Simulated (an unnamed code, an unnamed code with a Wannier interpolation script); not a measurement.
# G0W0 band structure of P2Ru (Pnnm)

Aim: the G0W0 bands of P2Ru (Pnnm) along the symmetry lines, with the gap off the mesh.

Calculated with the unnamed code; LDA, Wannier functions and G0W0, plane waves, PAW.

## Step 1: The structure

Symmetry: Pnnm, No. 58, orthorhombic system. The conventional cell has a = 5.117 Å, b = 5.891 Å, c = 2.871 Å, α = 90.00°, β = 90.00°, γ = 90.00°. Nearest to P lie 1 P at 2.23 Å and 3 Ru at 2.35 to 2.37 Å. Ru has 6 P at 2.35 to 2.37 Å nearest. Farther neighbours are not listed.

The cell and positions come from the Crystallography Open Database and are kept as given unless a step says otherwise. The default PAW set here is soft_2. Its files were made with PBE.

## Step 2: LDA bands

Levels along a band path, at the cheap level, show where the edges lie and whether the meshes to come will hold them.

This step: DFT, LDA, plane waves, PAW.

input.yaml reads:

```yaml
crystal:
  lattice:
    - [5.1169, 0.0, 0.0]
    - [0.0, 5.8915, 0.0]
    - [0.0, 0.0, 2.8709]
  atoms:
    - { symbol: P, position: [0.1617, 0.3727, 0.0] }
    - { symbol: P, position: [0.8383, 0.6273, 0.0] }
    - { symbol: P, position: [0.6617, 0.1273, 0.5] }
    - { symbol: P, position: [0.3383, 0.8727, 0.5] }
    - { symbol: Ru, position: [0.0, 0.0, 0.0] }
    - { symbol: Ru, position: [0.5, 0.5, 0.5] }
kpoints:
  mp_grid: { grid: [4, 4, 6] }
  band_path:
    path:
      - [[0.0, 0.0, 0.0], [0.5, 0.0, 0.0], [0.5, 0.5, 0.0], [0.0, 0.5, 0.0], [0.0, 0.0, 0.0], [0.0, 0.0, 0.5], [0.5, 0.0, 0.5], [0.5, 0.5, 0.5], [0.0, 0.5, 0.5], [0.0, 0.0, 0.5]]
      - [[0.5, 0.0, 0.0], [0.5, 0.0, 0.5]]
      - [[0.0, 0.5, 0.0], [0.0, 0.5, 0.5]]
      - [[0.5, 0.5, 0.0], [0.5, 0.5, 0.5]]
    npoints: 10
hamiltonian:
  xc: lda
scf:
  occupations: { method: fermi_dirac, width: 0.02 }
  n_extra_bands: 46
output:
  eigenvalues: true
  fatbands: true
  write_density: true
  write_potential: true
  elf: true
  volumetric_format: npy
```

On the command line:

```bash
$ dft run input.yaml --threads 12 --pin off --max-ram 22118MiB --backend cpu --events-out ev --progress --plain --runs-dir out
```

Numbers of over 12 decimals in the logs are rounded to 6 here.

Log:

```text
scf.n_extra_bands = 46 over 26 filled bands (N_el = 52.0): the run solves 72 bands
Engine: dft, aarch64-unknown-linux-gnu
Pseudopotentials: kind: paw
Pseudopotential: P, paw, valence charge 5, recommended cutoff 420 eV (normal), P.paw
Pseudopotential: Ru, paw, valence charge 16, recommended cutoff 420 eV (normal), Ru.paw
Functional definition: SPW92
  exchange = slater_x
  correlation = pw_c
Crystal: 6 atoms, lattice volume = 86.547 Å³
Basis set: ecut = 420 eV, 1671 PW (Γ)
Bands: 72, of which v1, the nominal top of the filled ones, is band 26 counted from 1 (25 counted from 0)
Symmetry: 8 space group operations
Space group: Pnnm (ITA 58), of the structure as read, at distance tolerance 4.4e-5 Å
k-points: 36 of 96
Non-local potential: P, projectors of the file, l = 0: 2, l = 1: 2, l = 2: 2
Non-local potential: Ru, projectors of the file, l = 0: 3, l = 1: 2, l = 2: 2, l = 3: 1
PAW form: soft (Blöchl's): semilocal exchange-correlation on the pseudo side does not see the compensation charge
PAW frozen core: P, regenerated for the run's functional, and the local potential with it (the file was generated under x = pbe(κ = 0.804, μ = 0.219515), c = pbe(β = 0.066725))
PAW frozen core: Ru, regenerated for the run's functional, and the local potential with it (the file was generated under x = pbe(κ = 0.804, μ = 0.219515), c = pbe(β = 0.066725))
PAW one-centre angular grid: P, 110 points (default); XC on 64 Gauss nodes
PAW one-centre angular grid: Ru, 590 points (default); XC on 64 Gauss nodes
Initial density: superposition of atomic densities (neutral atoms: chi_scale 0, normalization atom), corrected by the library's trained network
Initial wavefunctions: pseudopotential atomic-orbital guess
Functional: x = slater, c = lda
SCF iter   1: F=—  HF=-14424.696984 eV  |F-HF|=—  |Δ(HF+E_count)|=         —  Δρ=5.82e-3  dr2=1.79e-2  ethr=1.77e-3  ⟨swp⟩=6.2  Hψ=13406  notcnv=0  defer=1057
preconditioner: auto → Resta (q_TF=auto, 2.506 Å⁻¹)  ε∞=2.4  [insulator: Δε(μ)=0.553 eV  Ē_g=20.080 eV  σ=0.020 eV  W_gap=1.00  n_scr=22 (ndim 8)  ℏωp=23.9 eV  f_vac=0.000  D(μ)=0.00/eV (n_scr^D=0)  ε∞_Penn≈2.4]
SCF iter   2: F=—  HF=-14424.692706 eV  |F-HF|=—  |Δ(HF+E_count)|=   4.28e-3  Δρ=2.87e-3  dr2=4.93e-3  ethr=3.45e-5  ⟨swp⟩=2.0  Hψ=4113  notcnv=0  defer=1382
SCF iter   3: F=—  HF=-14424.691663 eV  |F-HF|=—  |Δ(HF+E_count)|=   1.04e-3  Δρ=2.95e-4  dr2=4.33e-5  ethr=9.48e-6  ⟨swp⟩=2.8  Hψ=1883  notcnv=0  defer=1382
SCF iter   4: F=—  HF=-14424.691659 eV  |F-HF|=—  |Δ(HF+E_count)|=   4.34e-6  Δρ=7.16e-5  dr2=3.85e-6  ethr=8.33e-8  ⟨swp⟩=2.7  Hψ=2104  notcnv=0  defer=1382
iter 5 did not close the SCF: its close was put off for the readings that it lacked (scf_convergence_deferred on its scf_iter line)
SCF iter   5: F=-14424.691658 eV  HF=-14424.691658 eV  |F-HF|=1.25e-8  |Δ(HF+E_count)|=   5.51e-7  Δρ=9.31e-6  dr2=4.47e-8  ethr=7.41e-9  ⟨swp⟩=2.5  Hψ=1699  notcnv=0  defer=1382
SCF iter   6: F=-14424.691658 eV  HF=-14424.691658 eV  |F-HF|=2.64e-10  |Δ(HF+E_count)|=   4.80e-9  Δρ=1.50e-6  dr2=1.15e-9  ethr=8.59e-11  ⟨swp⟩=9.9  Hψ=17153  notcnv=0
SCF 1 converged in 6 iterations: F = -14424.691658 eV  dr2 = 1.15e-9
[...]
NSCF: frozen V_eff on 124 k-points
SCF converged after 6 iterations
Free energy (F): -14424.691658 eV
Harris-Foulkes:  -14424.691658 eV  (|F-HF|=2.64e-10)
Internal energy: -14424.691658 eV  (E = F + TS)
E sigma→0 (E₀):  -14424.691658 eV
Entropy (-TS):   -0.000000 eV (-0.000 meV/atom)
Fermi energy:    13.941721 eV
--- Per-component energies (eV) ---
  E_band       = -253.559901
  E_kinetic    = 1321.772991
  E_local      = -4228.787820  (includes V_loc(G=0)·N_el)
  E_nonlocal   = 834.895614
  E_hartree    = 1515.102726
  E_xc         = -629.503700
  E_vxc        = -728.909324  (∫ρ·V_xc dr)
  E_paw        = -8842.947304  (= ΣΔE_a)
  E_vpaw       = -482.735397  (= ΣTr[D̂ρ^β])
  E_aug_tail   = -0.000461  (compensation charges beyond the density's cutoff)
  E_ewald      = -4396.836480
  E_core_change = 1.612776  (= ΣΔE_core)
  E_smearing   = -0.000000  (= −TS)
  E_closure    = -0.000000  (closes the sum)
  Σ components = -14424.691658   (vs F -14424.691658, Δ=0.00e0)
--- Band table (eV; the first three rows and the last of 36) ---
  k-point 0: bands = [... 22 lower, 12.4487, 12.8291, 13.1273, 13.3916, 15.2309, 16.7411, 17.1170, 17.6175, ... 42 higher]
  k-point 1: bands = [... 22 lower, 12.3755, 12.4283, 12.5145, 12.9822, 14.2111, 15.0857, 16.9844, 17.4535, ... 42 higher]
  k-point 2: bands = [... 22 lower, 12.1951, 12.5675, 12.7188, 12.7665, 14.3245, 14.4229, 16.4983, 16.5217, ... 42 higher]
  k-point 35: bands = [... 22 lower, 12.1278, 12.1278, 13.3777, 13.3777, 15.2079, 15.2079, 16.3651, 16.3651, ... 42 higher]
```

It took 8.1 s on 12 threads of Arm Neoverse N1, shared host; peak memory 0.88 GiB.

This step gave:

```yaml
filled_bands: 26
gap: 0.4534 eV
valence_top_at: T
conduction_bottom_at: k = (0.000, 0.000, 0.250)
least_direct_gap: 1.180 eV
```

The gap is indirect, with the least direct gap 0.73 eV higher.

Valence density in the ab plane at fractional z = 0.000, with atoms of P and Ru within 0.2 Å of it. It is the smooth field of the valence electrons, not physical close to the nuclei.

Ten steps, logarithmic in the rise over the least value, from '0' (0.08 × 1e0 e/Å³) to '9' (9.82 × 1e0 e/Å³), each cell a mean:
```
98532100012479
76422110001357
43222100002344
32111100013444
31000001133344
32100111233114
43211122234224
44333222234444
44344322222233
43034321111113
43233211000012
34443100000012
44432000111123
65321000122246
97521000122368
99631100112479
```
Columns run along a (5.1 Å), rows up along b (5.9 Å). Atoms in or near the plane, at fractional coordinates: P at (0.16, 0.37), P at (0.84, 0.63), Ru at (0.00, 0.00).

Electrostatic potential energy in the ab plane at fractional z = 0.000, with atoms of P and Ru within 0.2 Å of it. With pseudopotentials it is smooth inside the atoms' cores, unlike the true potential.

Ten even steps from '0' (-60 eV) to '9' (17 eV), each cell a mean:
```
00699999999830
25899999999973
88999999999988
99999999998778
89999999985225
89999999983003
89999999984104
88789999997557
73237999999888
61015999999999
62026999999999
86458999999999
88889999999999
57899999999986
02799999999851
00599999999820
```
Columns run along a (5.1 Å; values clipped at the 3rd and 97th percentile), rows up along b (5.9 Å). Atoms in or near the plane, at fractional coordinates: P at (0.16, 0.37), P at (0.84, 0.63), Ru at (0.00, 0.00).

## Step 3: Wannier functions (P:3p Ru:4d) on 8×8×12

Localised functions give a small Hamiltonian that interpolates between mesh points at no cost.

This step: maximally localised Wannier functions, LDA, plane waves, PAW.

input.yaml, the sections that differ from step 2:

```yaml
kpoints:
  mp_grid: { grid: [4, 4, 6] }
scf:
  occupations: { method: fixed }
  n_extra_bands: 46
output:
  wannier:
    kmesh: [8, 8, 12]
    projections: [{ species: P, l: p, shell: 3 }, { species: Ru, l: d, shell: 4 }]
    minimise: true
    write_hr: true
    seedname: w
    conv_tol: 1.0e-07
    max_iter: 4000
    disentanglement:
      window: [6.7, 21.63]
      frozen_window: [6.7, 17.12]
      conv_tol: 1.0e-08
# crystal, hamiltonian: as in step 2
```

Log:

```text
[...]
Crystal: 6 atoms, lattice volume = 86.547 Å³
Basis set: ecut = 420 eV, 1671 PW (Γ)
Bands: 72, of which v1, the nominal top of the filled ones, is band 26 counted from 1 (25 counted from 0)
Symmetry: 8 space group operations
[...]
k-points: 36 of 96
[...]
SCF iter   1: F=—  HF=-14424.697012 eV  |F-HF|=—  |Δ(HF+E_count)|=         —  Δρ=5.82e-3  dr2=1.79e-2  ethr=1.77e-3  ⟨swp⟩=4.7  Hψ=9413  notcnv=0  defer=1579
[...]
SCF iter   6: F=-14424.691658 eV  HF=-14424.691658 eV  |F-HF|=7.40e-10  |Δ(HF+E_count)|=   4.95e-7  Δρ=1.23e-5  dr2=3.98e-8  ethr=1.92e-10  ⟨swp⟩=12.6  Hψ=20828  notcnv=0
SCF 1 converged in 6 iterations: F = -14424.691658 eV  dr2 = 3.98e-8
[...]
NSCF: frozen V_eff on 179 k-points
the Wannier pass solved 179 of the 768 points of its mesh, and has the states at the others by symmetry: states obtained by the crystal's operations at points that were solved too leave a residual of 6.42e-13 eV (read by the count's bands and the next), within 1.11e-5 eV
SCF converged after 6 iterations
Free energy (F): -14424.691658 eV
[...]
Internal energy: -14424.691658 eV  (E = F + TS)
E sigma→0 (E₀):  -14424.691658 eV
Fermi energy:    13.669528 eV
[...]
--- Band table (eV; the first three rows and the last of 36) ---
  k-point 0: bands = [... 22 lower, 12.4487, 12.8291, 13.1273, 13.3916, 15.2309, 16.7411, 17.1170, 17.6175, ... 42 higher]
  k-point 1: bands = [... 22 lower, 12.3754, 12.4283, 12.5145, 12.9822, 14.2111, 15.0857, 16.9844, 17.4535, ... 42 higher]
  k-point 2: bands = [... 22 lower, 12.1951, 12.5675, 12.7188, 12.7665, 14.3245, 14.4229, 16.4982, 16.5217, ... 42 higher]
  k-point 35: bands = [... 22 lower, 12.1277, 12.1277, 13.3777, 13.3777, 15.2079, 15.2079, 16.3651, 16.3651, ... 42 higher]
Wannier search: line search 1 of at most 4000: gauge-dependent spread (as the search counts it) 4.5892963 Å², largest recent change 1.2e0 Å² and fall left 1.5e-3 Å² against conv_tol 1.0e-7 Å², 0 stops escaped
```

The job ended after 37 s (12 threads; peak memory 2.1 GiB; 5 min of CPU time).

This step gave:

* gauge-invariant spread: 48.20 Å²
* diagonal spread: 0.05109 Å²
* off-diagonal spread: 4.514 Å²
* total spread: 52.77 Å²
* least projectability: 0.2560
* localisation steps: 16
* disentanglement steps: 88
* r.m.s. interpolation error: 6.95e-4 eV
* r.m.s. error near the gap: 8.39e-4 eV

Near the gap the model misses directly solved bands by 0.8 meV r.m.s. and by 6 meV at most in the window tested. This tests the starting bands, not the corrections carried with them.

Wannier functions, by row:

```
function  x (Å)  y (Å)  z (Å)  spread (Å²)  nearest atom  distance (Å)
       1    0.8  2.221      0        2.548            P1         0.037
       2  0.768   2.22      0        3.249            P1         0.064
       3  0.865  2.137      0        3.063            P1         0.069
       4  4.317   3.67      0        2.548            P2         0.037
       5  4.349  3.671      0        3.249            P2         0.064
       6  4.252  3.754      0        3.063            P2         0.069
       7  3.359  0.725  1.435        2.548            P3         0.037
       8  3.326  0.726  1.435        3.249            P3         0.064
       9  3.423  0.809  1.435        3.063            P3         0.069
      10  1.758  5.167  1.435        2.548            P4         0.037
      11  1.791  5.166  1.435        3.249            P4         0.064
      12  1.694  5.083  1.435        3.063            P4         0.069
      13      0      0      0         1.28           Ru5             0
      14      0      0      0        2.373           Ru5             0
      15      0      0      0        1.268           Ru5             0
      16      0      0      0         1.35           Ru5             0
      17      0      0      0        2.393           Ru5             0
      18  2.558  2.946  1.435         1.28           Ru6             0
      19  2.558  2.946  1.435        2.373           Ru6             0
      20  2.558  2.946  1.435        1.268           Ru6             0
      21  2.558  2.946  1.435         1.35           Ru6             0
      22  2.558  2.946  1.435        2.393           Ru6             0
```

Frozen up to 3.45 eV; above it the model need not follow the bands. Electronic bands along the path, in eV, zero at the valence-band top:

```
    point  band 23  band 24  band 25  band 26  band 27  band 28  band 29  band 30
        Γ    -1.22    -0.84    -0.54    -0.28     1.56     3.07     3.45     3.96
  halfway    -1.01    -0.87    -0.60    -0.36     2.28     3.11     3.61     4.32
        X    -1.05    -1.05    -0.53    -0.53     3.81     3.81     3.86     3.86
  halfway    -1.04    -1.04    -0.47    -0.47     3.23     3.23     3.95     3.95
        S    -0.50    -0.50    -0.41    -0.41     2.62     2.62     4.10     4.10
  halfway    -0.99    -0.99    -0.50    -0.50     2.92     2.92     3.19     3.19
        Y    -0.63    -0.63    -0.62    -0.62     2.76     2.76     3.06     3.06
  halfway    -1.14    -0.83    -0.60    -0.46     2.00     3.10     3.23     3.57
        Γ    -1.22    -0.84    -0.54    -0.28     1.56     3.07     3.45     3.96
  halfway    -1.38    -1.32    -1.06    -0.88     0.45     0.80     3.11     3.18
        Z    -1.09    -1.09    -0.91    -0.91     1.15     1.15     3.02     3.02
  halfway    -1.66    -1.66    -1.11    -1.11     1.68     1.68     3.05     3.05
        U    -2.08    -2.08    -1.25    -1.25     2.04     2.04     3.31     3.31
  halfway    -1.59    -1.59    -0.73    -0.73     1.83     1.83     2.93     2.93
        R    -1.54    -1.54    -0.29    -0.29     1.54     1.54     2.70     2.70
  halfway    -1.57    -1.57    -0.53    -0.53     1.42     1.42     2.65     2.65
        T    -1.96    -1.96     0.00     0.00     1.33     1.33     1.92     1.92
  halfway    -1.36    -1.36    -1.05    -1.05     1.26     1.26     2.62     2.62
        Z    -1.09    -1.09    -0.91    -0.91     1.15     1.15     3.02     3.02
jump to X    -1.05    -1.05    -0.53    -0.53     3.81     3.81     3.86     3.86
  halfway    -1.55    -1.55    -1.22    -1.22     1.85     1.85     2.90     2.90
        U    -2.08    -2.08    -1.25    -1.25     2.04     2.04     3.31     3.31
jump to Y    -0.63    -0.63    -0.62    -0.62     2.76     2.76     3.06     3.06
  halfway    -1.47    -1.47    -0.25    -0.25     1.10     1.10     3.35     3.35
        T    -1.96    -1.96     0.00     0.00     1.33     1.33     1.92     1.92
jump to S    -0.50    -0.50    -0.41    -0.41     2.62     2.62     4.10     4.10
```

The same for Kohn-Sham, solved directly:

```
point  band 23  band 24  band 25  band 26  band 27  band 28  band 29  band 30
    Γ    -1.22    -0.84    -0.54    -0.28     1.56     3.07     3.45     3.95
    X    -1.05    -1.05    -0.53    -0.53     3.81     3.81     3.86     3.86
    S    -0.50    -0.50    -0.41    -0.41     2.62     2.62     4.10     4.10
    Y    -0.63    -0.63    -0.62    -0.62     2.76     2.76     3.06     3.06
    Γ    -1.22    -0.84    -0.54    -0.28     1.56     3.07     3.45     3.95
    Z    -1.09    -1.09    -0.91    -0.91     1.15     1.15     3.02     3.02
    U    -2.08    -2.08    -1.25    -1.25     2.04     2.04     3.31     3.31
    R    -1.54    -1.54    -0.29    -0.29     1.54     1.54     2.70     2.70
    T    -1.96    -1.96     0.00     0.00     1.33     1.33     1.92     1.92
    Z    -1.09    -1.09    -0.91    -0.91     1.15     1.15     3.02     3.02
    X    -1.05    -1.05    -0.53    -0.53     3.81     3.81     3.86     3.86
    U    -2.08    -2.08    -1.25    -1.25     2.04     2.04     3.31     3.31
    Y    -0.63    -0.63    -0.62    -0.62     2.76     2.76     3.06     3.06
    T    -1.96    -1.96     0.00     0.00     1.33     1.33     1.92     1.92
```

[end of part 1 of 2]

[Paths, hosts, dates, memory and timing lines, banners, echoed tables and standing remarks are left out of the program output.]

[Logs are printed without paths, hosts, clocks, repeated set-up lines and the standing remarks that a program may print on its own settings, such as how far it seeks lower states.]

[Runs of the session that timed out or met a known fault of the program may be left out.]

[Hosts, paths, dates, database ids (printed as entryN), source tags and the programs' standing remarks are cut or masked in the printed files.]
